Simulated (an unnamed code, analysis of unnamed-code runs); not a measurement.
**Pb_Na in monolayer NaHO: energy, spin and levels**

Question: what does Pb_Na cost in monolayer NaHO, which spin state does it take, and where do its states lie against the vacuum level? Model: a cell of 96 host atoms with 1 Na taken out and 1 Pb put in, with vacuum above and below.

Main program and level: unnamed code; plane-wave PAW DFT, PBE; supercells relaxed in a periodic cell with vacuum, the primitive cell and the final single points with the Coulomb interaction cut along the normal.

## (1) Starting point

The cell holds 96 atoms: 31 Na, 32 H, 32 O and 1 Pb. Cell: a = 13.667 Å, b = 13.665 Å, c = 36.000 Å, α = 90.0°, β = 90.0°, γ = 90.0°. It derives from NaHO (NaHO monolayer (from Cmcm)), repeated 4×4×1. Vacuum lies along c. Nearest the centre at fractional (0.500, 0.500, 0.472): Pb61 at 0.00 Å, O65 at 2.34 Å, O66 at 2.44 Å, O60 at 2.44 Å, O42 at 2.44 Å, O36 at 2.44 Å, H58 at 2.74 Å, H64 at 2.74 Å.

The cell's shortest repeat is 13.7 Å.

## (2) The perfect sheet

One layer is cut from the bulk crystal and relaxed, atoms and in-plane cell, with the Coulomb interaction cut along the normal so that the layer doesn't feel its images.

cell/input.yaml reads:

```yaml
crystal:
  lattice:
    - [3.368587, 0.0, 0.0]
    - [0.0, 3.353145, 0.0]
    - [0.0, 0.0, 28.536399]
  atoms:
    - { symbol: Na, position: [0.0, 0.0, 0.4658782] }
    - { symbol: Na, position: [0.5, 0.5, 0.5341218] }
    - { symbol: H, position: [0.0, 0.0, 0.5794844] }
    - { symbol: H, position: [0.5, 0.5, 0.4205156] }
    - { symbol: O, position: [0.0, 0.0, 0.5456656] }
    - { symbol: O, position: [0.5, 0.5, 0.4543344] }
  periodic: [true, true, false]
basis:
  ecutwfc: 420
  xc_grid: 2
hamiltonian:
  xc: pbe
kpoints:
  mp_grid: { grid: [10, 10, 1] }
scf:
  occupations: { method: fermi_dirac, width: 0.02 }
  max_iter: 100
relax:
  f_tol: 0.005
  max_steps: 60
  cell: {}
output:
  forces: true
checkpoint:
  write: "../cell.run"
  compress: false
  write_wavefunctions: false
  write_every: 100000
```

Run with:

```console
dft run input.yaml --threads 4 --pin off --max-ram 15073MiB --backend cpu --events-out ev --progress --plain --runs-dir out
```

Numbers of over 12 decimals in the logs are rounded to 6 here.

Log:

```text
[... repeated set-up lines and file paths are left out, and long positions are rounded to six places ...]
Warning: crystal.periodic: the lattice vector that does not repeat stood 0.000° off the slab's normal, 28.536 Å along it as the deck builds it. [...]
crystal.periodic: the lattice vector that does not repeat stood 0.000° off the slab's normal, 28.536 Å along it as the deck builds it. [...]
Engine: dft, aarch64-unknown-linux-gnu
Pseudopotentials: kind: paw
Pseudopotential: Na, paw, valence charge 9, recommended cutoff 420 eV (normal), Na.paw
Pseudopotential: H, paw, valence charge 1, recommended cutoff 420 eV (normal), H.paw
Pseudopotential: O, paw, valence charge 6, recommended cutoff 420 eV (normal), O.paw
Functional definition: PBE
  parameter kappa = 0.804
  parameter beta = 0.066725
  exchange = pbe_x(kappa = kappa, mu = beta*pi^2/3)
  correlation = pbe_c(beta = beta)
Crystal: 6 atoms, lattice volume = 371.310 Å³
Basis set: ecut = 420 eV, 7297 PW (Γ), exchange–correlation on 48×48×450 points (8 copies of the dense FFT grid, shifted against one another)
Bands: 22, of which v1, the nominal top of the filled ones, is band 16 counted from 1 (15 counted from 0)
Symmetry: 8 space group operations
Space group: Pmmn (ITA 59), of the structure as read, at distance tolerance 7.2e-5 Å
k-points: 36 of 100
Non-local potential: Na, projectors of the file, l = 0: 3, l = 1: 2, l = 2: 1
Non-local potential: H, projectors of the file, l = 0: 2, l = 1: 1
Non-local potential: O, projectors of the file, l = 0: 2, l = 1: 2, l = 2: 1
PAW form: soft (Blöchl's): semilocal exchange-correlation on the pseudo side does not see the compensation charge
PAW one-centre angular grid: Na, 110 points (default); XC on 64 Gauss nodes
PAW one-centre angular grid: H, 110 points (default); XC on 64 Gauss nodes
PAW one-centre angular grid: O, 110 points (default); XC on 64 Gauss nodes
Initial density: superposition of atomic densities (neutral atoms: chi_scale 0, normalization atom), corrected by the library's trained network
Initial wavefunctions: pseudopotential atomic-orbital guess
Functional: x = pbe(κ = 0.804, μ = 0.219515), c = pbe(β = 0.066725)
SCF iter   1: F=—  HF=-4142.348254 eV  |F-HF|=—  |Δ(HF+E_count)|=         —  Δρ=5.34e-4  dr2=3.09e-3  ethr=1.77e-3  ⟨swp⟩=7.8  Hψ=4314  notcnv=0
preconditioner: auto → Resta (q_TF=auto, 1.813 Å⁻¹)  ε∞=1.3  [insulator: Δε(μ)=2.813 eV  Ē_g=18.476 eV  σ=0.020 eV  W_gap=1.00  n_scr=18 (ndim 8)  ℏωp=10.2 eV  f_vac=0.808  D(μ)=0.00/eV (n_scr^D=0)  ε∞_Penn≈1.3  vacuum switching on, ρ_ref=2.5e-2 e/Å³]
SCF iter   2: F=—  HF=-4142.348843 eV  |F-HF|=—  |Δ(HF+E_count)|=   5.89e-4  Δρ=3.01e-4  dr2=8.01e-4  ethr=9.65e-6  ⟨swp⟩=3.2  Hψ=1905  notcnv=0  defer=72
[...]
relax step   5: F+E_penalty+E_count = -4142.36436959 eV  Δ(F+E_penalty+E_count) = -8.510e-5 eV  max|allowed force component| = 1.821e-3 eV/Å  Δτ_max = 0.0022 Å  P = -0.005 N/m  Ω = 382.568 Å³  energy of the carried Pulay correction = -6.238e-3 eV  fix = [c, alpha, beta]  reactions: c +0.000 N/m  (6 SCF iters, dr2 threshold 2.25e-9 eV, accepted)
[...]
relax step   8: F+E_penalty+E_count = -4142.37202148 eV  Δ(F+E_penalty+E_count) = -6.252e-4 eV  max|allowed force component| = 4.399e-3 eV/Å  Δτ_max = 0.0000 Å  P = +0.030 N/m  Ω = 383.690 Å³  fix = [c, alpha, beta]  reactions: c +0.000 N/m  stress off target by 3.23e-2 N/m on what of the cell is left free  SCF on the basis re-selected at this cell (its energy is not comparable with the rows above)  (6 SCF iters)
basis re-selected at this cell: Δ(F+E_penalty+E_count) = -6.252e-4 eV, ΔP = +0.005 N/m vs the last step (what re-selecting the basis moved, of the pressure what is left beyond the Pulay correction that the steps carried, after the strain that the cell walked [...]
SCF converged after 6 iterations
Free energy (F): -4142.372021 eV
Harris-Foulkes:  -4142.372021 eV  (|F-HF|=3.30e-8)
Internal energy: -4142.372021 eV  (E = F + TS)
E sigma→0 (E₀):  -4142.372021 eV
Fermi energy:    -2.719693 eV
--- Per-component energies (eV) ---
  E_band       = -670.046345
  E_kinetic    = 621.974904
  E_local      = -56586.789618  (includes V_loc(G=0)·N_el)
  E_nonlocal   = 330.149264
  E_hartree    = 27715.253834
  E_xc         = -244.992910
  E_vxc        = -313.434704  (∫ρ·V_xc dr)
  E_paw        = -843.762943  (= ΣΔE_a)
  E_vpaw       = -152.456366  (= ΣTr[D̂ρ^β])
  E_aug_tail   = 0.002292  (compensation charges beyond the density's cutoff)
  E_ewald      = 24865.793155
  E_smearing   = -0.000000  (= −TS)
  E_closure    = 0.000000  (closes the sum)
  Σ components = -4142.372021   (vs F -4142.372021, Δ=0.00e0)
--- Forces (eV/Å), atoms counted from 1 ---
  atom   1  Na     0.00000000     0.00000000     0.00187923
  atom   2  Na     0.00000000     0.00000000    -0.00187923
  atom   3  H      0.00000000     0.00000000    -0.00401338
  atom   4  H      0.00000000     0.00000000     0.00401338
  atom   5  O      0.00000000     0.00000000     0.00439866
  atom   6  O      0.00000000     0.00000000    -0.00439866
  max |Σ_I F_I| component: 0.00e0 eV/Å
--- 2D stress c σ (N/m, compression-positive) ---
        0.027472       0.000000       0.000000
        0.000000       0.032265       0.000000
        0.000000       0.000000       0.000000
  P = ½ c Tr σ = 0.0299 N/m
--- Relaxed structure (6 steps of the walk, 6 accepted, 2 SCFs on fresh bases) ---
  F+E_penalty+E_count = -4142.37202148 eV   max|allowed force component| = 4.399e-3 eV/Å   (the final SCF, on the basis selected at the relaxed cell)
  cell:  # Å, volume = 383.6904 Å³
    - [3.416664, 0.0, 0.0]
    - [0.0, 3.416190, 0.0]
    - [0.0, 0.0, 32.872794]
  atoms:
    - { symbol: Na, position: [0, 0.0, 0.403324] }
    - { symbol: Na, position: [0.5, 0.5, 0.464762] }
    - { symbol: H, position: [0, 0.0, 0.503931] }
    - { symbol: H, position: [0.5, 0.5, 0.364155] }
    - { symbol: O, position: [0, 0.0, 0.474465] }
    - { symbol: O, position: [0.5, 0.5, 0.393621] }
```

Run time: 23 s. Hardware: 4 threads of Arm Neoverse V2, shared host; peak memory 0.72 GiB; 86 s of CPU time.

The in-plane vectors went from 3.369 and 3.353 Å, as in the bulk, to 3.417 and 3.416 Å; the layer is 4.59 Å thick between its outer atoms.

## (3) Does the sheet stay flat and symmetric?

The defect-free supercell is relaxed from atoms displaced by 0.08 Å at random. A buckling or a charge-density wave of the sheet itself would otherwise be counted to the defect.

pristine.relax/input.yaml reads:

```yaml
crystal:
  lattice:
    - [13.6666544843, 0.0, 0.0]
    - [0.0, 13.6647606005, 0.0]
    - [0.0, 0.0, 17.0]
  atoms:
    - { symbol: Na, position: [0.0, 0.0, 0.4405993357] }
    - { symbol: Na, position: [0.125, 0.125, 0.5594006643] }
    - { symbol: H, position: [0.0, 0.0, 0.6351415409] }
    - { symbol: H, position: [0.125, 0.125, 0.3648584591] }
[... 86 atom lines left out ...]
    - { symbol: Na, position: [0.75, 0.75, 0.4405993357] }
    - { symbol: Na, position: [0.875, 0.875, 0.5594006643] }
    - { symbol: H, position: [0.75, 0.75, 0.6351415409] }
    - { symbol: H, position: [0.875, 0.875, 0.3648584591] }
    - { symbol: O, position: [0.75, 0.75, 0.5781638393] }
    - { symbol: O, position: [0.875, 0.875, 0.4218361607] }
basis:
  ecutwfc: 420
  xc_grid: 2
hamiltonian:
  xc: pbe
kpoints:
  mp_grid: { grid: [1, 1, 1] }
scf:
  occupations: { method: fermi_dirac, width: 0.01 }
  max_iter: 100
output:
  forces: true
relax:
  f_tol: 0.015
  max_steps: 100
  random_displacement: { amplitude: 0.08, seed: 4244 }
```

Log:

```text
[...]
Crystal: 96 atoms, lattice volume = 3174.777 Å³
Basis set: ecut = 420 eV, 62041 PW (Γ), exchange–correlation on 192×192×240 points (8 copies of the dense FFT grid, shifted against one another)
Bands: 352, of which v1, the nominal top of the filled ones, is band 256 counted from 1 (255 counted from 0)
Symmetry: 1 space group operations
k-points: 1
[...]
SCF iter   1: F=—  HF=-66274.505718 eV  |F-HF|=—  |Δ(HF+E_count)|=         —  Δρ=9.39e-4  dr2=7.33e-2  ethr=1.77e-3  ⟨swp⟩=6.0  Hψ=1370  notcnv=0  defer=64
[...]
SCF iter   7: F=-66274.510692 eV  HF=-66274.510692 eV  |F-HF|=4.95e-7  |Δ(HF+E_count)|=   3.51e-7  Δρ=4.63e-6  dr2=4.10e-7  ethr=1.10e-9  ⟨swp⟩=2.0  Hψ=844  notcnv=0
SCF 1 converged in 7 iterations: F = -66274.510692 eV  dr2 = 4.10e-7
[...]
- { symbol: Na, position: [-4.219969555257534e-5, 0.750185, 0.440686] }
    - { symbol: Na, position: [0.125126, 0.875340, 0.558825] }
    - { symbol: H, position: [0.000650, 0.750088, 0.635001] }
    - { symbol: H, position: [0.123185, 0.875983, 0.364391] }
    - { symbol: O, position: [-6.87230963147908e-5, 0.750371, 0.578037] }
    - { symbol: O, position: [0.124868, 0.874926, 0.421334] }
[...]
- { symbol: Na, position: [0.750330, 0.499915, 0.441098] }
    - { symbol: Na, position: [0.875175, 0.625055, 0.559678] }
    - { symbol: H, position: [0.749931, 0.499144, 0.635324] }
    - { symbol: H, position: [0.874695, 0.626195, 0.365129] }
    - { symbol: O, position: [0.750335, 0.500345, 0.578362] }
    - { symbol: O, position: [0.875160, 0.624457, 0.422085] }
    - { symbol: Na, position: [0.750238, 0.749838, 0.441174] }
    - { symbol: Na, position: [0.874976, 0.875336, 0.559497] }
    - { symbol: H, position: [0.750854, 0.750441, 0.635476] }
    - { symbol: H, position: [0.873490, 0.875731, 0.365017] }
    - { symbol: O, position: [0.749931, 0.750312, 0.578516] }
    - { symbol: O, position: [0.874804, 0.874553, 0.421976] }
[key lines of the parts left out:]
SCF converged after 5 iterations
Free energy (F): -66277.904987 eV
Fermi energy:    -0.835914 eV
```

It took 66 s on 4 threads; peak memory 3.2 GiB.

At the zone centre alone the symmetric supercell lies within 1 meV an atom of the primitive cell's dense mesh.

It ends 0.002 eV above the symmetric cell, so the symmetric sheet is kept as the host.

## (4) Band edges against the vacuum level

With the interaction cut along the normal, the potential far from the sheet is the zero of energy, so band edges and defect states of different cells share one scale, as long as a cell has no dipole along the normal.

host/input.yaml reads:

```yaml
crystal:
  lattice:
    - [3.4166636211, 0.0, 0.0]
    - [0.0, 3.4161901501, 0.0]
    - [0.0, 0.0, 36.0]
  atoms:
    - { symbol: Na, position: [0.0, 0.0, 0.4719496863] }
    - { symbol: Na, position: [0.5, 0.5, 0.5280503137] }
    - { symbol: H, position: [0.0, 0.0, 0.5638168387] }
    - { symbol: H, position: [0.5, 0.5, 0.4361831613] }
    - { symbol: O, position: [0.0, 0.0, 0.5369107019] }
    - { symbol: O, position: [0.5, 0.5, 0.4630892981] }
  periodic: [true, true, false]
basis:
  ecutwfc: 420
  xc_grid: 2
hamiltonian:
  xc: pbe
kpoints:
  mp_grid: { grid: [4, 4, 1] }
  band_path: { path: [VBM, CBM], npoints: 1 }
scf:
  occupations: { method: fixed }
  max_iter: 100
output:
  forces: true
  eigenvalues: true
  write_potential: true
  volumetric_format: npy
```

Log:

```text
[...]
Crystal: 6 atoms, lattice volume = 420.191 Å³
Basis set: ecut = 420 eV, 8245 PW (Γ), exchange–correlation on 48×48×486 points (8 copies of the dense FFT grid, shifted against one another)
Bands: 22, of which v1, the nominal top of the filled ones, is band 16 counted from 1 (15 counted from 0)
Symmetry: 8 space group operations
[...]
k-points: 9 of 16
[...]
SCF iter   1: F=—  HF=-4142.367107 eV  |F-HF|=—  |Δ(HF+E_count)|=         —  Δρ=5.69e-4  dr2=4.16e-3  ethr=1.77e-3  ⟨swp⟩=4.8  Hψ=796  notcnv=0  defer=32
[...]
SCF iter   6: F=-4142.369227 eV  HF=-4142.369227 eV  |F-HF|=7.07e-9  |Δ(HF+E_count)|=   1.12e-6  Δρ=3.48e-6  dr2=7.11e-8  ethr=3.13e-10  ⟨swp⟩=20.6  Hψ=1891  notcnv=0
SCF 1 converged in 6 iterations: F = -4142.369227 eV  dr2 = 7.11e-8
  Residual-converged pass: ⟨swp⟩=1.0  Hψ=234  notcnv=0  max |occ|·‖R‖ = 7.0e-9 eV (tolerance 1.0e-8 eV)  dr2=7.11e-8  dr2_onsite=6.03e-9  max |Δocc| = 0.0e0
[...]
NSCF: frozen V_eff on 16 k-points
[...]
WARN: The output density's exchange-correlation potential varies sharply where the density is thin. Do not read a vacuum level from v_tot or v_xc, or from such a field of the output density. [...]
SCF converged after 6 iterations
Free energy (F): -4142.369227 eV
[...]
Internal energy: -4142.369227 eV  (E = F + TS)
E sigma→0 (E₀):  -4142.369227 eV
Fermi energy:    -4.135679 eV
[...]
--- Forces (eV/Å), atoms counted from 1 ---
  atom   1  Na    -0.00000000     0.00000000     0.00244747
  atom   2  Na     0.00000000    -0.00000000    -0.00244747
  atom   3  H      0.00000000     0.00000000    -0.00527015
  atom   4  H     -0.00000000    -0.00000000     0.00527015
  atom   5  O     -0.00000000    -0.00000000     0.00555867
  atom   6  O      0.00000000     0.00000000    -0.00555867
  max |Σ_I F_I| component: 0.00e0 eV/Å
--- Band table (eV; the first three rows and the last of 9) ---
[...]
[... further k-points left out ...]
  ° read free of the cell's end (the report's vacuum.weakly_bound_levels)
```

Run time: 4.3 s. Hardware: 4 threads; peak memory 0.64 GiB.

The band edges were searched for over the zone, on the density of this mesh. The valence top lies 4.14 eV and the conduction bottom 1.34 eV below the vacuum level: a gap of 2.80 eV.

(Part 1 of 3 ends here.)

[Logs are printed without paths, hosts, clocks, repeated set-up lines and the standing remarks that a program may print on its own settings, such as how far it seeks lower states.]

[Hosts, paths, dates, database ids (printed as entryN), source tags and the programs' standing remarks are cut or masked in the printed files.]

[Maps of the electrostatic potential energy from the unnamed code leave out the sawtooth potential of an applied field or a dipole correction, so their vacuum need not be flat.]
